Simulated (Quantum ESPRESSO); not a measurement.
# BaZrO3 (Pm-3m): functionals and potentials for phonons, part 6 of 7

Aim: how far do the phonons of BaZrO3 (Pm-3m) hang on the functional and the potentials?

Quantum ESPRESSO 7.5; DFT LDA, scalar-relativistic, plane waves, PseudoDojo norm-conserving pseudopotentials.

So far. Step 18 (Zone-centre analysis, Wu-Cohen GGA, GBRV ultrasoft): With Wu-Cohen GGA and GBRV ultrasoft the highest optical mode lies at 501 cm⁻¹, -4.4 % from the first level, in a cell 2.9 % larger. Step 23 (Linear response at Γ, vdW-DF-cx, GBRV ultrasoft): The acoustic modes at Γ come out as far as 6.2 cm⁻¹ from zero, where they should vanish, a small numerical error; the Born charges miss their sum rule by 0.0056 e, which is good.

### 24. Zone-centre analysis, vdW-DF-cx, GBRV ultrasoft

Level of this step: DFT vdW-DF-cx, scalar-relativistic, plane waves, GBRV ultrasoft pseudopotentials (Quantum ESPRESSO).

The input, dynmat.in:

```
 &input
    fildyn='g.dyn',
    asr='simple',
    fileig='dynmat.eig',
    lperm=.true.,
 /
```

On the command line:

```console
> dynmat.x -in dynmat.in > dynmat.out
```

Log:

```text
[banners, grids, parts of the stress and lines that vanish by symmetry left out]
[banner, memory and clock lines left out]
Program DYNMAT v.7.5

     Reading Dynamical Matrix from file g.dyn
     ...Force constants read
     ...epsilon and Z* read
     A direction for q was not specified:TO-LO splitting will be absent

     Polarizability (A^3 units)
     multiply by 0.435245 for Clausius-Mossotti correction
        22.844867    0.000000    0.000000
         0.000000   22.844867    0.000000
[...]
IR activities are in (D/A)^2/amu units

# mode   [cm-1]    [THz]      IR
    1     -0.00   -0.0000    0.0000
    2      0.00    0.0000    0.0000
[...]
14    502.46   15.0633   20.2652
   15    502.46   15.0633   20.2652

Electronic dielectric permittivity tensor (relative, adimensional)
[...]
... with zone-center polar mode contributions
[...]
0.000000   55.066493   -0.000000
         0.000000   -0.000000   55.066493

[end of the log left out, with the tail of the file of modes that dynmat.x writes under the same name]
```

Elapsed: 0.59 s, on 1 thread of Intel Xeon Platinum 8488C (Sapphire Rapids), shared host.

This step gave:

- lowest optical zone-centre mode: 106.7 cm⁻¹
- mean static dielectric constant: 55.07

Unit eigenvectors of the mass-weighted matrix after the sum rule; no LO-TO term. Modes at Γ, with each element's share of the kinetic energy:

```tsv
mode	frequency (cm⁻¹)	Ba %	Zr %	O %
1	0.0	50	33	17
2	0.0	50	33	17
3	0.0	50	33	17
4	106.7	44	12	44
5	106.7	44	12	44
6	106.7	44	12	44
7	188.7	0	0	100
8	188.7	0	0	100
9	188.7	0	0	100
10	191.2	6	53	41
11	191.2	6	53	41
12	191.2	6	53	41
13	502.5	0	2	98
14	502.5	0	2	98
15	502.5	0	2	98
```

With vdW-DF-cx and GBRV ultrasoft the highest optical mode lies at 502 cm⁻¹, -4.2 % from the first level, in a cell 3.2 % larger.

### 25. A frozen mode, vdW-DF-cx, GBRV ultrasoft

The atoms are moved along one mode, by 0.015 Å at most in any Cartesian component, and the restoring forces give its frequency without the response code: a check of the response kernel of this functional.

The input, frozen.in:

```
 &control
    calculation='scf',
    prefix='x',
    outdir='./tmp',
    pseudo_dir='./pseudo',
    tprnfor=.true.,
 /
 &system
    ibrav=1,
    celldm(1)=7.92469168,
    nat=5,
    ntyp=3,
    ecutwfc=45.0,
    ecutrho=270.0,
    input_dft='vdw-df-cx',
    occupations='fixed',
    nbnd=22,
 /
 &electrons
    conv_thr=1.0d-11,
    mixing_beta=0.7,
    electron_maxstep=100,
 /
ATOMIC_SPECIES
 Ba    137.3270  Ba.upf
 Zr     91.2240  Zr.upf
 O      15.9990  O.upf
ATOMIC_POSITIONS crystal
 Ba     0.000001996  -0.000035670   0.000000000
 Zr     0.500012084   0.499784770   0.500000000
 O     -0.000200818   0.498977971   0.500000000
 O      0.500057321   0.003576908   0.500000000
 O      0.500057321   0.498977971   0.000000000
K_POINTS automatic
 8 8 8 0 0 0
```

On the command line:

```console
> OMP_NUM_THREADS=1 mpirun -n 4 pw.x -nk 4 -in frozen.in > frozen.out
```

Log:

```text
[banners, grids, parts of the stress and lines that vanish by symmetry left out]
[banner, memory and clock lines left out]
Program PWSCF v.7.5

[...]
Exchange-correlation= VDW-DF-CX
                           (   1   4  27   0   1   0   0)
[...]
kinetic-energy cutoff     =      45.0000  Ry
     charge density cutoff     =     270.0000  Ry
     scf convergence threshold =      1.0E-11
[...]
Exchange-correlation= VDW-DF-CX
                           (   1   4  27   0   1   0   0)
[...]
2 Sym. Ops. (no inversion) found
[...]
number of k points=   170
[...]
End of self-consistent calculation
[...]
highest occupied, lowest unoccupied level (ev):     9.8031   13.0048
!    total energy              =    -266.98043893 Ry
[...]
convergence has been achieved in  16 iterations
[...]
atom    1 type  1   force =    -0.00004164    0.00074178    0.00000000
     atom    2 type  2   force =    -0.00016712    0.00298437    0.00000000
     atom    3 type  3   force =     0.00048673    0.00247552    0.00000000
     atom    4 type  3   force =    -0.00013900   -0.00867719    0.00000000
     atom    5 type  3   force =    -0.00013897    0.00247552    0.00000000
     Total force =     0.009865     Total SCF correction =     0.000000

     XML data file, charge density, pseudopotentials, collected wavefunctions
```

Elapsed: 70 s, on 4 MPI ranks; 4.6 min of CPU time.

This step gave:

```yaml
frequency_from_the_forces: 502.7 cm⁻¹
frequency_from_linear_response: 502.5 cm⁻¹
```

The forces give 502.7 cm⁻¹ against 502.5 cm⁻¹ from linear response after the sum rule.

### 26. A frozen mode, vdW-DF-cx, GBRV ultrasoft

The atoms are moved along one mode, by 0.015 Å at most in any Cartesian component, and the restoring forces give its frequency without the response code: a check of the response kernel of this functional.

Changes to frozen.in since step 25:

```diff
@@ -28,7 +28,7 @@
 ATOMIC_POSITIONS crystal
- Ba     0.000001996  -0.000035670   0.000000000
- Zr     0.500012084   0.499784770   0.500000000
- O     -0.000200818   0.498977971   0.500000000
- O      0.500057321   0.003576908   0.500000000
- O      0.500057321   0.498977971   0.000000000
+ Ba     0.001911088   0.001073157  -0.000466415
+ Zr     0.498780329   0.499315019   0.500297692
+ O     -0.002298173   0.497991687   0.500872537
+ O      0.496423092  -0.001290566   0.500872537
+ O      0.496423092   0.497991687   0.000560987
 K_POINTS automatic
```

Log:

```text
[banners, grids, parts of the stress and lines that vanish by symmetry left out]
[banner, memory and clock lines left out]
Program PWSCF v.7.5

[...]
Exchange-correlation= VDW-DF-CX
                           (   1   4  27   0   1   0   0)
[...]
kinetic-energy cutoff     =      45.0000  Ry
     charge density cutoff     =     270.0000  Ry
     scf convergence threshold =      1.0E-11
[...]
Exchange-correlation= VDW-DF-CX
                           (   1   4  27   0   1   0   0)
[...]
number of k points=   260
[...]
End of self-consistent calculation
[...]
highest occupied, lowest unoccupied level (ev):     9.8023   13.0050
!    total energy              =    -266.98054289 Ry
[...]
convergence has been achieved in  15 iterations
[...]
atom    1 type  1   force =    -0.00179193   -0.00100704    0.00043784
     atom    2 type  2   force =     0.00075720    0.00042566   -0.00018497
     atom    3 type  3   force =     0.00024972    0.00021961   -0.00009536
     atom    4 type  3   force =     0.00039213    0.00014060   -0.00009586
     atom    5 type  3   force =     0.00039288    0.00022117   -0.00006164
     Total force =     0.002391     Total SCF correction =     0.000001

     XML data file, charge density, pseudopotentials, collected wavefunctions
```

Wall time 87 s (4 MPI ranks).

This step gave:

- gap on the k-mesh: 3.203 eV
- frequency from the forces: 106.7 cm⁻¹
- frequency from linear response: 106.7 cm⁻¹

The forces give 106.7 cm⁻¹ against 106.7 cm⁻¹ from linear response after the sum rule.

### 27. Relaxation, LDA, JTH PAW

The potential files change with the level, under the same file names as before.

This step: DFT LDA, scalar-relativistic, plane waves, JTH PAW pseudopotentials (Quantum ESPRESSO 7.5).

The input, relax.in:

```
 &control
    calculation='vc-relax',
    prefix='x',
    outdir='./tmp',
    pseudo_dir='./pseudo',
    tprnfor=.true.,
    tstress=.true.,
    forc_conv_thr=2.0d-05,
    etot_conv_thr=1.0d-07,
    nstep=40,
 /
 &system
    ibrav=1,
    celldm(1)=7.84169287,
    nat=5,
    ntyp=3,
    ecutwfc=60,
    ecutrho=300.0,
    occupations='fixed',
    nbnd=22,
 /
 &electrons
    conv_thr=1.0d-11,
    mixing_beta=0.7,
    electron_maxstep=100,
 /
 &ions
 /
 &cell
    press_conv_thr=0.2,
 /
ATOMIC_SPECIES
 Ba    137.3270  Ba.upf
 Zr     91.2240  Zr.upf
 O      15.9990  O.upf
ATOMIC_POSITIONS crystal
 Ba     0.000000000   0.000000000   0.000000000
 Zr     0.500000000   0.500000000   0.500000000
 O      0.000000000   0.500000000   0.500000000
 O      0.500000000   0.000000000   0.500000000
 O      0.500000000   0.500000000   0.000000000
K_POINTS automatic
 6 6 6 0 0 0
```

On the command line:

```console
> OMP_NUM_THREADS=1 mpirun -n 4 pw.x -nk 4 -in relax.in > relax.out
```

Log:

```text
[banners, grids, parts of the stress and lines that vanish by symmetry left out]
[banner, memory and clock lines left out]
Program PWSCF v.7.5

[...]
kinetic-energy cutoff     =      60.0000  Ry
     charge density cutoff     =     300.0000  Ry
     scf convergence threshold =      1.0E-11
[...]
energy convergence thresh.=      1.0E-07
     force convergence thresh. =      2.0E-05
     press convergence thresh. =      2.0E-01
     Exchange-correlation= SLA PW NOGX NOGC
                           (   1   4   0   0   0   0   0)
[...]
48 Sym. Ops., with inversion, found
[...]
number of k points=    20
[...]
End of self-consistent calculation
[...]
highest occupied, lowest unoccupied level (ev):     9.9103   13.0542
!    total energy              =    -845.88335641 Ry
[...]
convergence has been achieved in  18 iterations
[...]
press convergence thresh. =      2.0E-01
     Exchange-correlation= SLA PW NOGX NOGC
                           (   1   4   0   0   0   0   0)
[...]
48 Sym. Ops., with inversion, found
[...]
number of k points=    20
[...]
End of self-consistent calculation
[...]
highest occupied, lowest unoccupied level (ev):     9.9120   13.0560
!    total energy              =    -845.88335646 Ry
[...]
convergence has been achieved in  15 iterations
[...]
atom    1 type  1   force =     0.00000000    0.00000000    0.00000000
     atom    2 type  2   force =     0.00000000    0.00000000    0.00000000
     atom    3 type  3   force =     0.00000000    0.00000000    0.00000000
     atom    4 type  3   force =     0.00000000    0.00000000    0.00000000
     atom    5 type  3   force =     0.00000000    0.00000000    0.00000000
     Total force =     0.000000     Total SCF correction =     0.000000
[...]
total   stress  (Ry/bohr**3)                   (kbar)     P=       -0.03
[...]
XML data file, charge density, pseudopotentials, collected wavefunctions
```

Run time: 31 s. Hardware: 4 MPI ranks; 2 min of CPU time.

Little changed from the start: no atom moved by 0.005 Å and no cell edge by 0.1 %.

Numbers from this step:

| Quantity | Value |
| --- | --- |
| volume per atom | 14.29 Å³ |
| pressure | -0.003000 GPa |
| gap on the k-mesh | 3.144 eV |

### 28. Ground state, LDA, JTH PAW

The input, scf.in:

```
 &control
    calculation='scf',
    prefix='x',
    outdir='./tmp',
    pseudo_dir='./pseudo',
    tprnfor=.true.,
    tstress=.true.,
 /
 &system
    ibrav=1,
    celldm(1)=7.84137779,
    nat=5,
    ntyp=3,
    ecutwfc=50.0,
    ecutrho=250.0,
    occupations='fixed',
    nbnd=22,
 /
 &electrons
    conv_thr=1.0d-12,
    mixing_beta=0.7,
    electron_maxstep=100,
 /
ATOMIC_SPECIES
 Ba    137.3270  Ba.upf
 Zr     91.2240  Zr.upf
 O      15.9990  O.upf
ATOMIC_POSITIONS crystal
 Ba     0.000000000   0.000000000   0.000000000
 Zr     0.500000000   0.500000000   0.500000000
 O      0.000000000   0.500000000   0.500000000
 O      0.500000000   0.000000000   0.500000000
 O      0.500000000   0.500000000   0.000000000
K_POINTS automatic
 8 8 8 0 0 0
```

On the command line:

```console
> OMP_NUM_THREADS=1 mpirun -n 4 pw.x -nk 4 -in scf.in > scf.out
```

Log:

```text
[banners, grids, parts of the stress and lines that vanish by symmetry left out]
[banner, memory and clock lines left out]
Program PWSCF v.7.5

[...]
kinetic-energy cutoff     =      50.0000  Ry
     charge density cutoff     =     250.0000  Ry
     scf convergence threshold =      1.0E-12
[...]
Exchange-correlation= SLA PW NOGX NOGC
                           (   1   4   0   0   0   0   0)
[...]
48 Sym. Ops., with inversion, found
[...]
number of k points=    35
[...]
End of self-consistent calculation
[...]
highest occupied, lowest unoccupied level (ev):     9.9127   13.0565
!    total energy              =    -845.87964573 Ry
[...]
convergence has been achieved in  17 iterations
[...]
atom    1 type  1   force =     0.00000000    0.00000000    0.00000000
     atom    2 type  2   force =     0.00000000    0.00000000    0.00000000
     atom    3 type  3   force =     0.00000000    0.00000000    0.00000000
     atom    4 type  3   force =     0.00000000    0.00000000    0.00000000
     atom    5 type  3   force =     0.00000000    0.00000000    0.00000000
     Total force =     0.000000     Total SCF correction =     0.000000
[...]
total   stress  (Ry/bohr**3)                   (kbar)     P=        0.21
[...]
XML data file, charge density, pseudopotentials, collected wavefunctions
```

Run time: 14 s. Hardware: 4 MPI ranks.

This step gave:

```
pressure : 0.021 GPa
```

### 29. Linear response at Γ, LDA, JTH PAW

It starts from a fresh copy of the ground state of step 28.

The input, ph.in:

```
phonons
 &inputph
    prefix='x',
    outdir='./tmp',
    fildyn='g.dyn',
    tr2_ph=1.0d-18,
    epsil=.true.,
 /
0.000000000000 0.000000000000 0.000000000000
```

On the command line:

```console
> OMP_NUM_THREADS=1 mpirun -n 4 ph.x -nk 4 -in ph.in > ph.out
```

Log:

```text
[banners, grids, parts of the stress and lines that vanish by symmetry left out]
[banner, memory and clock lines left out]
Program PHONON v.7.5

[...]
Exchange-correlation= PW
                           (   1   4   0   0   0   0   0)
[...]
kinetic-energy cut-off    =      50.0000  Ry
     charge density cut-off    =     250.0000  Ry
     convergence threshold     =      1.0E-18
[...]
Exchange-correlation= PW
                           (   1   4   0   0   0   0   0)
[...]
q = (   0.0000000   0.0000000   0.0000000 )
     49 Sym.Ops. (with q -> -q+G )
     G cutoff =  389.3723  (  32231 G-vectors)     FFT grid: ( 40, 40, 40)
     G cutoff =  311.4978  (  22983 G-vectors)  smooth grid: ( 36, 36, 36)
     number of k points=    35
[...]
Mode symmetry, O_h (m-3m)  point group:
[...]
Dielectric constant
[...]
End of electric fields calculation
          Dielectric constant in cartesian axis
[...]
freq (    2) =       0.047656 [THz] =       1.589648 [cm-1]
     freq (    3) =       0.047656 [THz] =       1.589648 [cm-1]
     freq (    4) =       3.133709 [THz] =     104.529290 [cm-1]
     freq (    5) =       3.133709 [THz] =     104.529290 [cm-1]
     freq (    6) =       3.133709 [THz] =     104.529290 [cm-1]
     freq (    7) =       5.346098 [THz] =     178.326647 [cm-1]
     freq (    8) =       5.346098 [THz] =     178.326647 [cm-1]
     freq (    9) =       5.346098 [THz] =     178.326647 [cm-1]
     freq (   10) =       5.868081 [THz] =     195.738100 [cm-1]
     freq (   11) =       5.868081 [THz] =     195.738100 [cm-1]
     freq (   12) =       5.868081 [THz] =     195.738100 [cm-1]
     freq (   13) =      15.672793 [THz] =     522.788111 [cm-1]
     freq (   14) =      15.672793 [THz] =     522.788111 [cm-1]
     freq (   15) =      15.672793 [THz] =     522.788111 [cm-1]
[...]
Mode symmetry, O_h (m-3m)  point group:
     freq (   1-   3) =          1.6  [cm-1]   --> T_1u G_15  G_4- I
     freq (   4-   6) =        104.5  [cm-1]   --> T_1u G_15  G_4- I
     freq (   7-   9) =        178.3  [cm-1]   --> T_2u G_25  G_5-
     freq (  10-  12) =        195.7  [cm-1]   --> T_1u G_15  G_4- I
     freq (  13-  15) =        522.8  [cm-1]   --> T_1u G_15  G_4- I
```

The job ended after 6.5 min (4 MPI ranks).

This step gave:

| Property | Result |
| --- | --- |
| miss of the charge sum rule | 0.003780 e |
| largest acoustic frequency at the zone centre before the sum rule | 1.59 cm⁻¹ |
| highest optical zone-centre mode (no LO-TO term) | 522.8 cm⁻¹ |
| lowest optical zone-centre mode | 104.5 cm⁻¹ |
| mean high-frequency dielectric constant | 4.916 |
| largest Born charge in size (third of the trace) | 6.104 e |

Born charge (rows field, columns displacement), before the sum rule (e), principal values of the symmetric part by kind of site:

```tsv
atom	atoms with these values	low	middle	high	mean
Ba1	1	2.73	2.73	2.73	2.73
Zr2	1	6.10	6.10	6.10	6.10
O3	3	-4.79	-2.02	-2.02	-2.94
```

In full for O3:

```
-4.79  0.00  0.00
 0.00 -2.02  0.00
 0.00  0.00 -2.02
```

The acoustic modes at Γ come out as far as 1.6 cm⁻¹ from zero, where they should vanish, a small numerical error; the Born charges miss their sum rule by 0.0038 e, which is good.

(Continued in part 7 of 7.)

[Host names and launcher messages were left out of these logs when they were recorded.]

[Logs are printed without paths, hosts, clocks, repeated set-up lines and the standing remarks that a program may print on its own settings, such as how far it seeks lower states.]

[Hosts, paths, dates, database ids (printed as entryN), source tags and the programs' standing remarks are cut or masked in the printed files.]
